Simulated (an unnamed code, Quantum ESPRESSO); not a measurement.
## Angle-resolved view of monolayer H-MoS2

How far below the vacuum do the levels of monolayer H-MoS2 lie, and where along the normal do they sit?

From the literature, measured:
- Band energy, valence band maximum at K above that at Gamma: 0.16 eV (scanning tunnelling spectroscopy; monolayer grown on HOPG; 77 K; Difference of STS thresholds assigned to K and Gamma; monolayer on graphite). “Determination of band alignment in the single-layer MoS2/WSe2 heterojunction”, 2015, pmc:4518320.
- Spin–orbit splitting, valence band splitting at K: 144 meV (ARPES, EDC fit, hv=31 eV; MBE-grown epitaxial monolayer islands on graphene/Ir(111); 20 K; From a fit to the energy distribution curve at K; supported on graphene/Ir(111)). “Narrow photoluminescence peak of epitaxial MoS2 on graphene/Ir(111)”, 2018, arxiv:1809.01886.
- Band energy, valence band at K above valence band at Gamma: 0.16 eV (scanning tunnelling spectroscopy; monolayer grown on HOPG; 77 K; difference of STS thresholds assigned to K and Gamma; monolayer on graphite). “Determination of band alignment in the single layer MoS2/WSe2 heterojunction”, 2014, arxiv:1406.5137.

Main program and level: the unnamed code and Quantum ESPRESSO 7.5; DFT, PBE, plane-wave PAW, default files, scalar-relativistic, in the first sound run; inputs show where later runs differ.

Most raw output is cut from this account.

## Step 1: Set-up

It takes space group R3m (No. 160, trigonal). Conventional cell: a = 3.160 Å, b = 3.160 Å, c = 18.450 Å, α = 90.00°, β = 90.00°, γ = 120.00°. Nearest to Mo lie 6 S at 2.39 Å. Nearest to S lie 3 Mo at 2.39 Å. Nearest to S lie 3 Mo at 2.39 Å. Farther neighbours and most contacts between anions are not listed.

As a file:

```cif
data_structure
_symmetry_space_group_name_H-M 'P 1'
_symmetry_Int_Tables_number 1
_cell_length_a 6.4149
_cell_length_b 6.4149
_cell_length_c 6.4149
_cell_angle_alpha 28.517
_cell_angle_beta 28.517
_cell_angle_gamma 28.517
_cell_volume 53.18
loop_
_atom_site_label
_atom_site_type_symbol
_atom_site_fract_x
_atom_site_fract_y
_atom_site_fract_z
_atom_site_occupancy
Mo1 Mo 0.00000 0.00000 0.00000 1
S2 S 0.41700 0.41700 0.41700 1
S3 S 0.25000 0.25000 0.25000 1
```

## Step 2: The crystal that the slab is cut from

The crystal itself, as given and without relaxation, is the reference for what the surface changes.

input.yaml

```yaml
crystal:
  lattice:
    - [1.58, 0.9122134253, 6.15]
    - [-1.58, 0.9122134253, 6.15]
    - [0.0, -1.8244268506, 6.15]
  atoms:
    - { symbol: Mo, position: [0.0, 0.0, 0.0] }
    - { symbol: S, position: [0.417, 0.417, 0.417] }
    - { symbol: S, position: [0.25, 0.25, 0.25] }
kpoints:
  mp_grid: { grid: [10, 10, 10] }
scf:
  occupations: { method: fermi_dirac, width: 0.02 }
  n_extra_bands: 12
hamiltonian:
  xc: pbe
  pseudopotentials: { kind: paw }
output:
  forces: true
  stress: true
  efg: { contact_densities: true }
  dos:
    projected: true
    de: 0.05
    e_range: [-30, 12]
    nscf_kmesh: { grid: [14, 14, 14] }
```

Launch:

```
dft run input.yaml --threads 8 --pin off --max-ram 14336MiB --backend cpu --events-out ev --progress --plain --runs-dir out
```

It took 6.6 s on 8 threads of Arm Neoverse V2, shared host; peak memory 0.54 GiB.

Numbers from this step:

- free energy: -6762.7524 eV
- Fermi energy: 11.55 eV
- symmetry operations: 6
- pressure: 5.351 GPa
- gap on the k-mesh: 0.9526 eV
- zero of energy: valence-band maximum
- share of occupied states in no projected shell: 0.0108 of the occupied states in the window

This run's widths, added to any smearing of the DOS itself: Gaussian 0.35 eV, Lorentzian 0.2 eV plus 0.08 an eV of depth. Table of intensity by binding energy, zero at the valence-band maximum; values in % of the maximum within 13 eV:

| binding energy (eV) | 21.2 eV | 40.8 eV | 150 eV | 1486.7 eV | 9251.7 eV |
| --- | --- | --- | --- | --- | --- |
| -1 | 2.12 | 2.11 | 2.42 | 2.50 | 0.972 |
| 0 | 6.72 | 6.70 | 6.59 | 7.28 | 2.45 |
| 1 | 61.5 | 61.9 | 49.3 | 60.8 | 17.2 |
| 2 | 58.4 | 53.6 | 82.4 | 67.7 | 21.2 |
| 3 | 68.8 | 65.3 | 83.1 | 75.8 | 23.0 |
| 4 | 82.0 | 78.3 | 98.3 | 91.9 | 30.1 |
| 5 | 54.7 | 51.8 | 73.0 | 66.3 | 26.0 |
| 6 | 56.9 | 53.9 | 71.3 | 64.8 | 22.3 |
| 7 | 15.3 | 14.7 | 20.5 | 18.8 | 7.60 |
| 8 | 3.96 | 4.17 | 5.97 | 6.18 | 3.51 |
| 9 | 1.94 | 2.51 | 3.89 | 4.75 | 3.72 |
| 10 | 1.19 | 2.29 | 3.96 | 5.69 | 5.51 |
| 11 | 0.817 | 3.25 | 6.17 | 9.97 | 10.8 |
| 12 | - | 8.40 | 16.6 | 28.5 | 32.1 |
| 13 | - | 24.6 | 50.8 | 88.6 | 102 |
| 14 | - | 11.8 | 28.6 | 49.6 | 60.4 |
| 15 | - | 4.33 | 11.1 | 19.3 | 24.6 |
| 16 | - | 1.84 | 4.35 | 7.40 | 9.05 |

Maxima picked by a test of local sharpness, so broad peaks and shoulders can be missing; peaks within 0.45 eV of a curve's cut are left out. Valence peaks, by row:

| photon energy (eV) | binding energy (eV) | height (% of the maximum within 13 eV) | main shell | its share (%) |
| --- | --- | --- | --- | --- |
| 21.2 | 6 | 57.08 | Mo 4d | 74.57 |
| 21.2 | 3.95 | 82.61 | Mo 4d | 76.49 |
| 21.2 | 2.75 | 74.67 | Mo 4d | 72.55 |
| 21.2 | 1.45 | 100 | Mo 4d | 87.74 |
| 40.8 | 13.05 | 24.71 | Mo 4d | 57.56 |
| 40.8 | 6 | 54.09 | Mo 4d | 82.89 |
| 40.8 | 3.95 | 78.84 | Mo 4d | 84.28 |
| 40.8 | 2.75 | 69.86 | Mo 4d | 81.55 |
| 40.8 | 1.45 | 100 | Mo 4d | 92.22 |
| 150 | 13.1 | 51.64 | S 3s | 83.37 |
| 150 | 5.95 | 71.55 | S 3p | 68.71 |
| 150 | 4 | 98.6 | S 3p | 66.62 |
| 150 | 2.6 | 100 | S 3p | 73.15 |
| 150 | 1.5 | 85.11 | S 3p | 50.16 |
| 1487 | 13.1 | 90.02 | S 3s | 84.85 |
| 1487 | 5.95 | 64.96 | Mo 4d | 57.65 |
| 1487 | 4 | 92.16 | Mo 4d | 60.03 |
| 1487 | 2.7 | 85.12 | Mo 4d | 55.38 |
| 1487 | 1.45 | 100 | Mo 4d | 77.15 |
| 9252 | 13.1 | 103.6 | S 3s | 94.32 |
| 9252 | 5.95 | 22.38 | Mo 4d | 39.38 |
| 9252 | 4.6 | 33.41 | S 3s | 35.84 |
| 9252 | 2.65 | 26.84 | Mo 4d | 40.55 |
| 9252 | 1.45 | 28.65 | Mo 4d | 63.37 |

The spectra weight each projected shell by its atomic cross section (Dirac–Hartree–Slater) and angular factor, for unpolarised light with the analyser at 45° from the beam. Broadening, on top of any smearing of the DOS itself: a Gaussian of 0.35 eV and a Lorentzian of 0.2 eV plus 0.08 times the binding energy (full widths), Fermi edge at 300 K. Curves are cut 10 eV under the photon energy, above any shell that the free atom's threshold puts out of reach, or at the lower edge of the window: 11.2 eV at 21.2 eV, 16.7 eV at 40.8 eV, 16.7 eV at 150 eV, 16.7 eV at 1486.7 eV and 16.7 eV at 9251.7 eV. Dipole terms alone, which is rough above 3 keV; no background, satellites or final-state effects.

Share of each shell in the spectrum's area (%), by photon energy:

| shell | 21.2 eV | 40.8 eV | 150 eV | 1486.7 eV | 9251.7 eV |
| --- | --- | --- | --- | --- | --- |
| Mo 5s | 0.0 | 0.1 | 0.4 | 1.0 | 5.4 |
| Mo 4d | 76.8 | 80.7 | 26.6 | 45.0 | 17.6 |
| S 3s | 0.0 | 6.2 | 19.4 | 31.1 | 66.2 |
| S 3p | 23.1 | 12.9 | 53.6 | 22.6 | 10.2 |

## Step 3: Relaxation

System of this step: MoS2. The cell holds 3 atoms: 2 S and 1 Mo. Its edges and angles: a = 3.160 Å, b = 3.160 Å, c = 18.081 Å, α = 90.0°, β = 90.0°, γ = 120.0°. It derives from MoS2. How the cell was made: sheets cut from a layered crystal; 1 sheet. Regions: L1, 1 atom (1 S); L2, 1 atom (1 Mo); L3, 1 atom (1 S). Vacuum lies along c.

Levels and vacuum steps follow bond lengths, so the atoms are relaxed first. A dispersion term is on.

input.yaml

```yaml
crystal:
  lattice:
    - [3.16, 0.0, 0.0]
    - [-1.58, 2.736640276, 0.0]
    - [0.0, 0.0, 18.08115]
  atoms:
    - { symbol: S, position: [0.0, 0.0, 0.585203375] }
    - { symbol: Mo, position: [0.666666667, 0.333333333, 0.499829933] }
    - { symbol: S, position: [0.0, 0.0, 0.414796625] }
kpoints:
  mp_grid: { grid: [12, 12, 1] }
scf:
  occupations: { method: fermi_dirac, width: 0.02 }
  n_extra_bands: 8
hamiltonian:
  xc: pbe
  pseudopotentials: { kind: paw }
  dispersion: d3bj
output:
  forces: true
  write_potential: true
  volumetric_format: []
relax:
  f_tol: 0.03
  max_steps: 45
  cell: { fix: [c, alpha, beta] }
```

The job ended after 3.1 s (8 threads; peak memory 0.53 GiB; 21 s of CPU time).

Relaxation path:

| step | energy less that of the first step (eV) | largest force component (eV/Å) | pressure (GPa) | volume (Å³) |
| --- | --- | --- | --- | --- |
| 1 | 0.0000 | 0.5369 | 0.75 | 156.36 |
| 2 | -0.0048 | 0.2787 | -0.10 | 153.77 |
| 3 | -0.0125 | 0.0075 | 0.00 | 155.70 |
| 4* | -0.0125 | 0.0075 | 0.00 | 155.70 |

Relaxation steps marked * repeat the geometry before them on a plane-wave basis chosen anew for their cell, so energy and pressure can jump there.

The run keeps the 6 symmetry operations that it works with, so distortions that break them were not tested.

| cell as run | before | after | change |
| --- | --- | --- | --- |
| a (Å) | 3.160 | 3.153 | -0.2 % |
| b (Å) | 3.160 | 3.153 | -0.2 % |

The atoms that moved most (Å, along periodic axes as changes of fractional coordinates times the final cell, across vacuum about the mean position):

| atom | dx | dy | dz | length |
| --- | --- | --- | --- | --- |
| S3 | 0.000 | 0.000 | -0.028 | 0.028 |
| S1 | 0.000 | 0.000 | 0.026 | 0.026 |

Final coordinates:

```xyz
3
Lattice="3.1533 0.0000 0.0000 -1.5766 2.7308 0.0000 0.0000 0.0000 18.0812" Properties=species:S:1:pos:R:3
S     0.0000    0.0000   10.6076
Mo    1.5766    0.9103    9.0394
S     0.0000    0.0000    7.4717
```

This step gave:

- free energy: -6763.7662 eV
- Fermi energy: 0.5252 eV
- pressure: 4.19e-5 GPa
- gap on the k-mesh: 1.780 eV
- ionisation potential, upper face: 5.919 eV
- upper vacuum level less the lowest empty level (Kohn–Sham affinity): 4.139 eV
- ionisation potential, lower face: 5.919 eV

The relaxation ends with a largest force component of 0.0075 eV/Å.

## Step 4: Bands by layer

The main run: bands along the zone's path, the projected DOS and the planar potential.

input.yaml

```yaml
crystal:
  lattice:
    - [3.1532989578, 0.0, 0.0]
    - [-1.5766494789, 2.7308370032, 0.0]
    - [0.0, 0.0, 18.08115]
  atoms:
    - { symbol: S, position: [0.0, 0.0, 0.5866639831] }
    - { symbol: Mo, position: [0.6666666667, 0.3333333333, 0.4999369424] }
    - { symbol: S, position: [0.0, 0.0, 0.4132290075] }
kpoints:
  mp_grid: { grid: [12, 12, 1] }
scf:
  occupations: { method: fermi_dirac, width: 0.02 }
  n_extra_bands: 8
hamiltonian:
  xc: pbe
  pseudopotentials: { kind: paw }
output:
  forces: true
  write_potential: true
  volumetric_format: []
  efg: { contact_densities: true }
  dos:
    projected: true
    de: 0.05
    e_range: [-30, 12]
    method: { smearing: { sigma: 0.12, scheme: gaussian } }
  eigenstates:
    kpoints:
      - [0.33333333, 0.33333333, 0.0]
      - [0.31666667, 0.31666667, 0.0]
      - [0.3, 0.3, 0.0]
      - [0.28333333, 0.28333333, 0.0]
      - [0.26666667, 0.26666667, 0.0]
      - [0.25, 0.25, 0.0]
      # [... 40 more points ...]
      - [0.36666667, 0.26666667, 0.0]
      - [0.35, 0.3, 0.0]
    e_range: [-8.0, 6.0]
    unfold:
      supercell_matrix: [[1, 0, 0], [0, 1, 0], [0, 0, 1]]
      layers:
        axis: 3
        edges: [0.192004, 0.434906, 0.466763, 0.53313, 0.565068, 0.807888]
```

Elapsed: 4.1 s, on 8 threads; peak memory 0.54 GiB.

Numbers from this step:

| Item | Value |
| --- | --- |
| free energy | -6762.8066 eV |
| symmetry operations | 12 |
| share of occupied states in no projected shell | 0.011 of the occupied states in the window |

A(k,E), total over k along the path and E. Zero: valence-band maximum.

Ten even steps from '_' (0.0 eV⁻¹) to '@' (7.0 eV⁻¹), each cell a mean:
```
______________::..________________..::::..::::::----________
::::..__________..::__________::::____::..__________::==--::
::::--====--..____::**@@%%@@%%==::::::______::::::::::....::
______....::--==**++::______::==++----======::::::::..______
::::::....::::::..________________....________________::::::
____________________________________________________________
____________________________________________________________
____________________________________________________________
::::..____________..::::::::::::____________________..::::::
____..::::::::::::______________..::..____..::--::::________
__________----::::::::::__..::::::::::--==--::::::__________
____..::::__________::--====::..__..====::..______::________
::::..____::::::====..::::::::--++--______..::::::----::::::
______....____..::--==========--__..::..____________....____
::--==--....::::--::..______..::::..____..::::::::::::----::
::------==------::______________..----..________________::::
::..______--..______________________::--::::::::::::::..::::
::..____::______________________________..::......______..::
__::====::::::::::..__________..::::::..______....::::==::__
::..______________..::::::::::..________..::::::::::::....::
____________________________________________________________
____________________________________________________________
```
Columns: k along the path (Å⁻¹) from 0 to 3.14; rows upwards: E (eV) from -6.81 to 4.13.

A(k,E), top over k along the path and E. Zero: valence-band maximum.

Ten even steps from '0' (0.00 eV⁻¹) to '9' (1.96 eV⁻¹), each cell a mean:
```
000000011000000001211111220000
110000001100000110011000002211
211221100269898411100000000012
000000235520002443222100000000
000011221000000001100000000000
000000000000000000000000000000
000000000000000000000000000000
000000000000000000000000000000
000000000111111100000000000000
000011111000000011000012110000
000003323221012232123323300000
001320000012321001343100020000
221002112212221232000122233222
100110011222122200110000001101
234311222100000120001121112442
233343321000000013310000000022
210002100000000000232222212112
210010000000000000001321100012
024321112100000011110011122420
210000000011111100001222232112
000000000000000000000000000000
000000000000000000000000000000
```
Columns: k along the path (Å⁻¹) from 0 to 3.14; rows upwards: E (eV) from -6.81 to 4.13.

A(k,E), middle over k along the path and E. Zero: valence-band maximum.

Ten even steps from '_' (0.00 eV⁻¹) to '@' (2.22 eV⁻¹), each cell a mean:
```
____________..::..________________..::::..::------==________
====--__________..::__________::::____::::__________==##**==
--::++%%**==::....::**@@##@@%%==::::::____..====++++++..::--
____..::--==****%%**::______::++**++++%%@@@@**++++++--..____
++++==..::------..________________::::....__________..==++++
____________________________________________________________
____________________________________________________________
____________________________________________________________
++==::____________::::::::::::::____________________--==++++
____::==--------::______________..::..____..----::--..______
__________....______....__....______::==++--......__________
______..____________::--==--::..__..--::..__________________
....______....::++**..........==##--________................
________..____....::++%%##%%**--____....____________________
__..::..____....::----______::--::______..::::::..........__
::--::----------::______________::--::__________________..::
....______....______________________..::::::::----::--......
________..________________________________..________________
__..::::::::--::--::__________..::----::__________....::..__
....______________..--::--::--..________..............__....
____________________________________________________________
____________________________________________________________
```
Columns: k along the path (Å⁻¹) from 0 to 3.14; rows upwards: E (eV) from -6.81 to 4.13.

Peaks of A(k,E) at the labelled points: for each region the eleven nearest the zero at most, each over 6 % of that point's highest, and the highest may be left out; weight and spread sum the levels within three half widths or 0.3 eV, so near peaks share levels. Peaks of the spectral function, the first 40 of 81 rows:

| point | weight on | E (eV) | A (1/eV) | weight near the peak | rms spread of levels (eV) |
| --- | --- | --- | --- | --- | --- |
| K | total | -5.49 | 6.341 | 1 | 0 |
| K | total | -4.65 | 6.466 | 1 | 0 |
| K | total | -4.11 | 6.341 | 1 | 0 |
| K | total | -3.55 | 6.481 | 1 | 0 |
| K | total | -2.91 | 6.234 | 1 | 0 |
| K | total | -2.21 | 6.257 | 1 | 0 |
| K | total | -0.01 | 6.143 | 1 | 0 |
| K | total | 1.77 | 6.151 | 1 | 0 |
| K | total | 3.03 | 6.41 | 1 | 0 |
| K | total | 3.61 | 6.34 | 1 | 0 |
| K | top | -5.49 | 1.523 | 0.24 | 0 |
| K | top | -4.65 | 2.107 | 0.327 | 0 |
| K | top | -4.11 | 1.804 | 0.284 | 0 |
| K | top | -3.55 | 1.637 | 0.251 | 0 |
| K | top | -2.91 | 2.45 | 0.395 | 0 |
| K | top | -2.21 | 1.777 | 0.284 | 0 |
| K | top | -0.01 | 0.58 | 0.094 | 0 |
| K | top | 1.77 | 0.295 | 0.047 | 0 |
| K | top | 3.03 | 1.57 | 0.246 | 0 |
| K | top | 3.61 | 0.746 | 0.117 | 0 |
| K | middle | -5.49 | 1.229 | 0.194 | 0 |
| K | middle | -4.65 | 0.475 | 0.071 | 0 |
| K | middle | -4.11 | 1.213 | 0.191 | 0 |
| K | middle | -3.55 | 2.275 | 0.355 | 0 |
| K | middle | -2.91 | 0.267 | 0.039 | 0 |
| K | middle | -2.21 | 1.284 | 0.206 | 0 |
| K | middle | -0.01 | 4.309 | 0.702 | 0 |
| K | middle | 1.77 | 3.765 | 0.613 | 0 |
| K | middle | 3.03 | 2.361 | 0.366 | 0 |
| K | middle | 3.61 | 3.997 | 0.633 | 0 |
| Γ | total | -5.69 | 6.213 | 1 | 0 |
| Γ | total | -2.57 | 12.79 | 2 | 0 |
| Γ | total | -1.85 | 6.526 | 1 | 0 |
| Γ | total | -1.45 | 12.79 | 2 | 0 |
| Γ | total | -0.09 | 6.356 | 1 | 0 |
| Γ | total | 2.85 | 12.9 | 4 | 0.118 |
| Γ | total | 3.07 | 13.16 | 4 | 0.118 |
| Γ | top | -5.69 | 1.307 | 0.21 | 0 |
| Γ | top | -2.57 | 1.433 | 0.223 | 0 |
| Γ | top | -1.85 | 2.012 | 0.314 | 0 |

(Part 1 of 3 ends here.)

[Logs are printed without paths, hosts, clocks, repeated set-up lines and the standing remarks that a program may print on its own settings, such as how far it seeks lower states.]

[Hosts, paths, dates, database ids (printed as entryN), source tags and the programs' standing remarks are cut or masked in the printed files.]

[Maps of the electrostatic potential energy from the unnamed code leave out the sawtooth potential of an applied field or a dipole correction, so their vacuum need not be flat; work functions include it.]
